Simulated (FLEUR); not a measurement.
# TbSe: parallel and opposed starts, part 2 of 3

Does TbSe prefer parallel or opposed moments?

FLEUR MaX-R8.1; PBE with U = 6 eV on Tb f; all-electron FLAPW, Dirac cores, scalar-relativistic bands.

So far, largest spin moment in the muffin-tin sphere (μB): step 2 (start 1: ferro +) 6.03.

## 3. Run 2 (antiferro q=(0,1/2,1/2) +-)

Another pattern of signs weighs the neighbour shells otherwise.

This order needs a doubled cell of 4 atoms. The mesh is halved along the doubled vector, so that both cells sample the same points. The k list default-1 (kpts.xml, not shown) is a Γ-centred 6×3×6 mesh.

The input, inp.xml:

```
<?xml version="1.0" encoding="UTF-8" standalone="no"?>
<fleurInput fleurInputVersion="0.39">
   <comment>
      TbSe
   </comment>
   <calculationSetup>
      <cutoffs Kmax="3.6" Gmax="10.8" GmaxXC="10.8" numbands="0"/>
      <scfLoop itmax="130" minDistance="0.0001" maxIterBroyd="15" imix="Anderson" alpha="0.05" precondParam="0.0" spinf="2.0" sdNocoIR="T"/>
      <coreElectrons ctail="T" frcor="F" kcrel="0" coretail_lmax="0"/>
      <xcFunctional name="pbe" relativisticCorrections="F"/>
      <magnetism jspins="2"/>
      <soc l_soc="F" theta="0.0" phi="0.0" spav="F"/>
      <expertModes spex="0" secvar="F"/>
      <geometryOptimization l_f="F" forcealpha="1.0" forcemix="BFGS" epsdisp="0.00001" epsforce="0.00001"/>
      <ldaU l_linMix="F" mixParam="0.05" spinf="1.0"/>
   </calculationSetup>
   <cell>
      <bzIntegration valenceElectrons="70.0" mode="hist" fermiSmearingEnergy="0.00183747">
         <kPointListSelection listName="default-1"/>
         <xi:include xmlns:xi="http://www.w3.org/2001/XInclude" href="kpts.xml"> </xi:include>
      </bzIntegration>
      <xi:include xmlns:xi="http://www.w3.org/2001/XInclude" href="sym.xml"> </xi:include>
      <bulkLattice scale="1.0">
         <bravaisMatrix>
            <row-1>    0.0000000000000000     5.4244588406642995     5.4244588406642995</row-1>
            <row-2>   10.8489176813285990     0.0000000000000000    10.8489176813285990</row-2>
            <row-3>   10.8489176813285990     5.4244588406642995     5.4244588406642995</row-3>
         </bravaisMatrix>
      </bulkLattice>
   </cell>
   <atomSpecies>
      <species name="Terbium (T6.001" element="Tb" atomicNumber="65">
         <mtSphere radius="2.64" gridPoints="873" logIncrement="0.015"/>
         <atomicCutoffs lmax="10" lnonsphr="8"/>
         <electronConfig flipSpins="F">
            <coreConfig>(1s1/2) (2s1/2) (2p1/2) (2p3/2) (3s1/2) (3p1/2) (3p3/2) (4s1/2) (3d3/2) (3d5/2) (4p1/2) (4p3/2) (4d3/2) (4d5/2)</coreConfig>
            <valenceConfig>(5s1/2) (5p1/2) (5p3/2) (6s1/2) (4f5/2) (4f7/2)</valenceConfig>
            <stateOccupation state="(4f5/2)" spinUp="3.0" spinDown="0.8571428571429"/>
            <stateOccupation state="(4f7/2)" spinUp="4.0" spinDown="1.1428571428571"/>
         </electronConfig>
         <energyParameters s="6" p="6" d="5" f="4"/>
         <ldaU l="3" U="6.0" J="0.0" l_amf="F"/>
         <lo type="SCLO" l="0" n="5" eDeriv="0"/>
         <lo type="SCLO" l="1" n="5" eDeriv="0"/>
      </species>
      <species name="Terbium (T-6.001" element="Tb" atomicNumber="65">
         <mtSphere radius="2.64" gridPoints="873" logIncrement="0.015"/>
         <atomicCutoffs lmax="10" lnonsphr="8"/>
         <electronConfig flipSpins="F">
            <coreConfig>(1s1/2) (2s1/2) (2p1/2) (2p3/2) (3s1/2) (3p1/2) (3p3/2) (4s1/2) (3d3/2) (3d5/2) (4p1/2) (4p3/2) (4d3/2) (4d5/2)</coreConfig>
            <valenceConfig>(5s1/2) (5p1/2) (5p3/2) (6s1/2) (4f5/2) (4f7/2)</valenceConfig>
            <stateOccupation state="(4f5/2)" spinUp="0.8571428571429" spinDown="3.0"/>
            <stateOccupation state="(4f7/2)" spinUp="1.1428571428571" spinDown="4.0"/>
         </electronConfig>
         <energyParameters s="6" p="6" d="5" f="4"/>
         <ldaU l="3" U="6.0" J="0.0" l_amf="F"/>
         <lo type="SCLO" l="0" n="5" eDeriv="0"/>
         <lo type="SCLO" l="1" n="5" eDeriv="0"/>
      </species>
      <species name="Selenium (Se)" element="Se" atomicNumber="34">
         <mtSphere radius="2.64" gridPoints="873" logIncrement="0.014"/>
         <atomicCutoffs lmax="10" lnonsphr="8"/>
         <electronConfig flipSpins="F">
            <coreConfig>(1s1/2) (2s1/2) (2p1/2) (2p3/2) (3s1/2) (3p1/2) (3p3/2)</coreConfig>
            <valenceConfig>(4s1/2) (3d3/2) (3d5/2) (4p1/2) (4p3/2)</valenceConfig>
            <stateOccupation state="(4p1/2)" spinUp="0.666667" spinDown="0.666667"/>
            <stateOccupation state="(4p3/2)" spinUp="1.333333" spinDown="1.333333"/>
         </electronConfig>
         <energyParameters s="4" p="4" d="3" f="4"/>
      </species>
   </atomSpecies>
   <atomGroups>
      <atomGroup species="Terbium (T6.001">
         <relPos label="                   1">.0000000000 .0000000000 .0000000000</relPos>
         <force calculate="T" relaxXYZ="TTT"/>
      </atomGroup>
      <atomGroup species="Terbium (T-6.001">
         <relPos label="                   2">.0000000000 1.000/2.000 .0000000000</relPos>
         <force calculate="T" relaxXYZ="TTT"/>
      </atomGroup>
      <atomGroup species="Selenium (Se)">
         <relPos label="                   3">1.000/2.000 .0000000000 1.000/2.000</relPos>
         <force calculate="T" relaxXYZ="TTT"/>
      </atomGroup>
      <atomGroup species="Selenium (Se)">
         <relPos label="                   4">1.000/2.000 1.000/2.000 1.000/2.000</relPos>
         <force calculate="T" relaxXYZ="TTT"/>
      </atomGroup>
   </atomGroups>
   <output dos="F" band="F" slice="F">
      <bandDOS minEnergy="-.5*Htr" maxEnergy="0.5*Htr" sigma="0.015" storeEVData="T"/>
      <plotting iplot="0" polar="F">
         <plot TwoD="T" vec1="  1.0  0.0  0.0" vec2="  0.0  1.0  0.0" vec3="  0.0  0.0  1.0" zero="  0.0  0.0  0.0" file="plot"/>
      </plotting>
      <moessbauerParams electricFieldGradient="F" isomerShift="F" coreHyperfine="F" valenceHyperfine="F"/>
   </output>
</fleurInput>
```

The input, crystal.txt:

```
TbSe
&input film=F cartesian=F /
0.00000000000  2.87050000000  2.87050000000
5.74100000000  0.00000000000  5.74100000000
5.74100000000  2.87050000000  2.87050000000
1.8897261246
1.0 1.0 1.0

4
65 0.00000000000  0.00000000000  0.00000000000 : 6.001
65 0.00000000000  0.50000000000  0.00000000000 : -6.001
34 0.50000000000  0.00000000000  0.50000000000
34 0.50000000000  0.50000000000  0.50000000000

&kpt div1=6 div2=3 div3=6 gamma=T /
```

Started as:

```
> OMP_NUM_THREADS=1 inpgen -f crystal.txt > inpgen.log  # inp.xml is then edited as shown
> OMP_NUM_THREADS=1 mpirun -n 4 fleur_MPI > fleur.log
```

What it wrote:

```text
[banner, memory and clock lines left out]
Welcome to FLEUR        (www.flapw.de)
      MaX-Release 8.1          (www.max-centre.eu)

 ========== k-point set info ==========
 Selected k-point list: default-1
 k-point list type: mesh
 0 x 0 x 0
 Number of k points: 36

 ------------Calculation Setup---------------------------
 Number of PE/node        :            4
 Number of OMP-threads    :            1
 k-points in parallel     :            4
 pe's per k-point         :            1
 No of k-point loops      :            9
 Eigenvalue solver        :       lapack
 Number of basis functions:          537
 Approximate size of matrices (H+S) per k-point:         0.004 GB
 Iteration:     1   Distance:      34.27880438 me/bohr^3
 Iteration:     2   Distance:      33.02541665 me/bohr^3
 Iteration:     3   Distance:      30.16300469 me/bohr^3
 Iteration:     4   Distance:      28.79801519 me/bohr^3
 Iteration:     5   Distance:      17.73194243 me/bohr^3
 Iteration:     6   Distance:       2.81600912 me/bohr^3
 Iteration:     7   Distance:       2.77351030 me/bohr^3
 Iteration:     8   Distance:       1.11127127 me/bohr^3
 Iteration:     9   Distance:       1.10088913 me/bohr^3
 Iteration:    10   Distance:       0.86473253 me/bohr^3
 Iteration:    11   Distance:       0.59662398 me/bohr^3
 Iteration:    12   Distance:       0.57255564 me/bohr^3
 Iteration:    13   Distance:       0.48011604 me/bohr^3
 Iteration:    14   Distance:       0.36877883 me/bohr^3
 Iteration:    15   Distance:       0.17682217 me/bohr^3
 Iteration:    16   Distance:       0.16785621 me/bohr^3
 Iteration:    17   Distance:       0.10642889 me/bohr^3
 Iteration:    18   Distance:       0.02619260 me/bohr^3
 Iteration:    19   Distance:       0.01561326 me/bohr^3
 Iteration:    20   Distance:       0.00504808 me/bohr^3
 Iteration:    21   Distance:       0.00746095 me/bohr^3
 Iteration:    22   Distance:       0.00249194 me/bohr^3
 Iteration:    23   Distance:       0.00022047 me/bohr^3
 Iteration:    24   Distance:       0.00019310 me/bohr^3
 Iteration:    25   Distance:       0.00005254 me/bohr^3

 ********************************************************************
 Run finished successfully
 Stop message:
   all done
 ********************************************************************

--- out.xml (last complete iteration) ---
<iteration numberForCurrentRun="   25" overallNumber="   25">
         [... left out ...]
         <bandgap value="0.0027166769" units="eV"/>
         <sumValenceSingleParticleEnergies value="-35.5866997372" units="Htr"/>
         <FermiEnergy value="0.4111789344" units="Htr"/>
         <valenceDensity>
            <mtCharges spin="1">
               <mtCharge atomType="1" total="11.4634820" s="1.0500041" p="2.9484129" d="0.4911925" f="6.9709732"/>
               <mtCharge atomType="2" total="5.3927713" s="1.0429407" p="2.9277059" d="0.3520412" f="1.0671499"/>
               <mtCharge atomType="3" total="7.6856692" s="0.8634970" p="1.7981034" d="5.0144618" f="0.0070276"/>
               <mtCharge atomType="4" total="7.6744413" s="0.8625692" p="1.7857283" d="5.0155996" f="0.0076925"/>
            </mtCharges>
            <mtCharges spin="2">
               <mtCharge atomType="1" total="5.3927711" s="1.0429407" p="2.9277059" d="0.3520412" f="1.0671498"/>
               <mtCharge atomType="2" total="11.4634821" s="1.0500041" p="2.9484129" d="0.4911926" f="6.9709732"/>
               <mtCharge atomType="3" total="7.6744413" s="0.8625692" p="1.7857283" d="5.0155996" f="0.0076925"/>
               <mtCharge atomType="4" total="7.6856692" s="0.8634970" p="1.7981034" d="5.0144617" f="0.0070276"/>
            </mtCharges>
            <spinDependentCharge spin="1" total="35.0000000" interstitial="2.7836362" mtSpheres="32.2163638"/>
            <spinDependentCharge spin="2" total="35.0000000" interstitial="2.7836362" mtSpheres="32.2163637"/>
            <totalCharge value="70.0000000000"/>
         </valenceDensity>
         [... left out ...]
         <magneticMomentsInMTSpheres units="muBohr">
            <globalMagMoment atomType="1" vec="0.00000   0.00000   6.07071"/>
            <localMagMoment atomType="1" vec="0.00000   0.00000   6.07071"/>
            <globalMagMoment atomType="2" vec="0.00000   0.00000  -6.07071"/>
            <localMagMoment atomType="2" vec="0.00000   0.00000  -6.07071"/>
            <globalMagMoment atomType="3" vec="0.00000   0.00000   0.01123"/>
            <localMagMoment atomType="3" vec="0.00000   0.00000   0.01123"/>
            <globalMagMoment atomType="4" vec="0.00000   0.00000  -0.01123"/>
            <localMagMoment atomType="4" vec="0.00000   0.00000  -0.01123"/>
         </magneticMomentsInMTSpheres>
         [... left out ...]
         <totalEnergy value="   -28298.8484789322" units="Htr">
            <sumOfEigenvalues value="   -17216.2104570877">
               <coreElectrons value="-17180.6237573505"/>
               <valenceElectrons value="-35.5866997372"/>
            </sumOfEigenvalues>
            <densityCoulombPotentialIntegral value="-46925.5575452960"/>
            <densityEffectivePotentialIntegral value="-47828.0574544109"/>
            <chargeDenXCDenIntegral value="-691.1654981527"/>
            <FockExchangeEnergyValence value="0.0000000000"/>
            <FockExchangeEnergyCore value="0.0000000000"/>
         [... left out ...]
            <dftUCorrection value="-1.7467060974"/>
            <tkbTimesEntropy value="0.0005522340"/>
            <freeEnergy value="-28298.8490311662"/>
            <extrapolationTo0K value="-28298.8487550492"/>
         </totalEnergy>
         [... left out ...]
         <ldaUDensityMatrixConvergence>
            <distance spin="1" distance="0.000002"/>
            <distance spin="2" distance="0.000002"/>
         </ldaUDensityMatrixConvergence>
         <densityConvergence units="me/bohr^3">
            <chargeDensity spin="1" distance="0.0000297665"/>
            <chargeDensity spin="2" distance="0.0000296919"/>
            <overallChargeDensity distance="0.0000278324"/>
            <spinDensity distance="0.0000525420"/>
         </densityConvergence>
      </iteration>
```

The job ended after 1.8 min (4 MPI ranks of Arm Neoverse V1, shared host; peak memory 0.49 GiB).

Spin moment in the muffin-tin sphere by atom:

```csv
atom,spin moment in the muffin-tin sphere (μB)
Tb1,6.07
Tb2,-6.07
Se3,0.01
Se4,-0.01
```

This step gave:

| Item | Value |
| --- | --- |
| free energy | -770050.9113 eV |
| program's band gap on this mesh (in a metal only a level spacing) | 0.002717 eV |
| magnetization | 0 μB |
| final state | antiferromagnetic |

It lies 8.93 meV a seeded atom under the first start, and its largest moment is 6.07 μB against 6.03 μB.

## 4. Run 3 (antiferro q=(0,0,1/2) +-)

Another pattern of signs weighs the neighbour shells otherwise.

The cell is doubled to 4 atoms to hold this order. The mesh is halved along the doubled vector, so that both cells sample the same points. The k list default-1 (kpts.xml, not shown) is a Γ-centred 6×6×3 mesh.

Changes to inp.xml since step 3:

```diff
@@ -25,4 +25,4 @@
             <row-1>    0.0000000000000000     5.4244588406642995     5.4244588406642995</row-1>
-            <row-2>   10.8489176813285990     0.0000000000000000    10.8489176813285990</row-2>
-            <row-3>   10.8489176813285990     5.4244588406642995     5.4244588406642995</row-3>
+            <row-2>    5.4244588406642995     0.0000000000000000     5.4244588406642995</row-2>
+            <row-3>   10.8489176813285990    10.8489176813285990     0.0000000000000000</row-3>
          </bravaisMatrix>
@@ -77,3 +77,3 @@
       <atomGroup species="Terbium (T-6.001">
-         <relPos label="                   2">.0000000000 1.000/2.000 .0000000000</relPos>
+         <relPos label="                   2">.0000000000 .0000000000 1.000/2.000</relPos>
          <force calculate="T" relaxXYZ="TTT"/>
@@ -81,7 +81,4 @@
       <atomGroup species="Selenium (Se)">
-         <relPos label="                   3">1.000/2.000 .0000000000 1.000/2.000</relPos>
-         <force calculate="T" relaxXYZ="TTT"/>
-      </atomGroup>
-      <atomGroup species="Selenium (Se)">
-         <relPos label="                   4">1.000/2.000 1.000/2.000 1.000/2.000</relPos>
+         <relPos label="                   3">1.000/2.000 1.000/2.000 1.000/4.000</relPos>
+         <relPos label="                   4">1.000/2.000 1.000/2.000 -1.000/4.000</relPos>
          <force calculate="T" relaxXYZ="TTT"/>
```

The input, crystal.txt:

```
TbSe
&input film=F cartesian=F /
0.00000000000  2.87050000000  2.87050000000
2.87050000000  0.00000000000  2.87050000000
5.74100000000  5.74100000000  0.00000000000
1.8897261246
1.0 1.0 1.0

4
65 0.00000000000  0.00000000000  0.00000000000 : 6.001
65 0.00000000000  0.00000000000  0.50000000000 : -6.001
34 0.50000000000  0.50000000000  0.25000000000
34 0.50000000000  0.50000000000  0.75000000000

&kpt div1=6 div2=6 div3=3 gamma=T /
```

What it wrote:

```text
[banner, memory and clock lines left out]
Welcome to FLEUR        (www.flapw.de)
      MaX-Release 8.1          (www.max-centre.eu)

 ========== k-point set info ==========
 Selected k-point list: default-1
 k-point list type: mesh
 0 x 0 x 0
 Number of k points: 36

 [... set-up left out ...]
 Iteration:     1   Distance:      34.28900222 me/bohr^3
 Iteration:     2   Distance:      33.05114326 me/bohr^3
 Iteration:     3   Distance:      30.21328727 me/bohr^3
 Iteration:     4   Distance:      28.55298450 me/bohr^3
 Iteration:     5   Distance:      18.26349973 me/bohr^3
[...]
[... left out ...]
            <freeEnergy value="-28298.8504719769"/>
            <extrapolationTo0K value="-28298.8503013105"/>
         </totalEnergy>
         [... left out ...]
         <ldaUDensityMatrixConvergence>
            <distance spin="1" distance="0.000007"/>
            <distance spin="2" distance="0.000008"/>
         </ldaUDensityMatrixConvergence>
         <densityConvergence units="me/bohr^3">
            <chargeDensity spin="1" distance="0.0000442111"/>
            <chargeDensity spin="2" distance="0.0000734244"/>
            <overallChargeDensity distance="0.0000701343"/>
            <spinDensity distance="0.0000988570"/>
         </densityConvergence>
      </iteration>
```

The job ended after 2 min (4 MPI ranks; peak memory 0.48 GiB; 8 min of CPU time).

Spin moment in the muffin-tin sphere by atom:

```csv
atom,spin moment in the muffin-tin sphere (μB)
Tb1,6.14
Tb2,-6.14
Se3,0.00
Se4,0.00
```

Numbers from this step:

```
free energy                                                       : -770050.9505 eV
program's band gap on this mesh (in a metal only a level spacing) : 0.003408 eV
magnetization                                                     : 0 μB
final state                                                       : antiferromagnetic
```

It lies 28.5 meV a seeded atom under the first start, and its largest moment is 6.14 μB against 6.03 μB.

## 5. The states side by side

Free energies are divided by the number of seeded atoms, so that cells of unlike size compare. Wavevectors q in the names are fractions of the primitive cell's reciprocal vectors.

Orders:

```csv
start,final state,typed order kept,energy over the lowest (meV a seeded atom),largest sphere moment (μB),net moment (μB a primitive cell),mesh matched,CPU time (s)
ferro +,ferromagnetic,yes,28.54,6.034,6.068,yes,65.97
"antiferro q=(0,1/2,1/2) +-",antiferromagnetic,yes,19.6,6.071,0,yes,433.1
"antiferro q=(0,0,1/2) +-",antiferromagnetic,yes,0,6.142,0,yes,477.2
```

(Continued in part 3 of 3.)

[Logs and program files are shortened in this print: banners, set-up blocks, solver, clock and traceback lines can be left out without a mark of their own.]

[Logs are printed without paths, hosts, clocks, repeated set-up lines and the standing remarks that a program may print on its own settings, such as how far it seeks lower states.]

[Hosts, paths, dates, database ids (printed as entryN), source tags and the programs' standing remarks are cut or masked in the printed files.]

[Where a cell is said to come from a database of computed structures, the database is the Materials Project.]
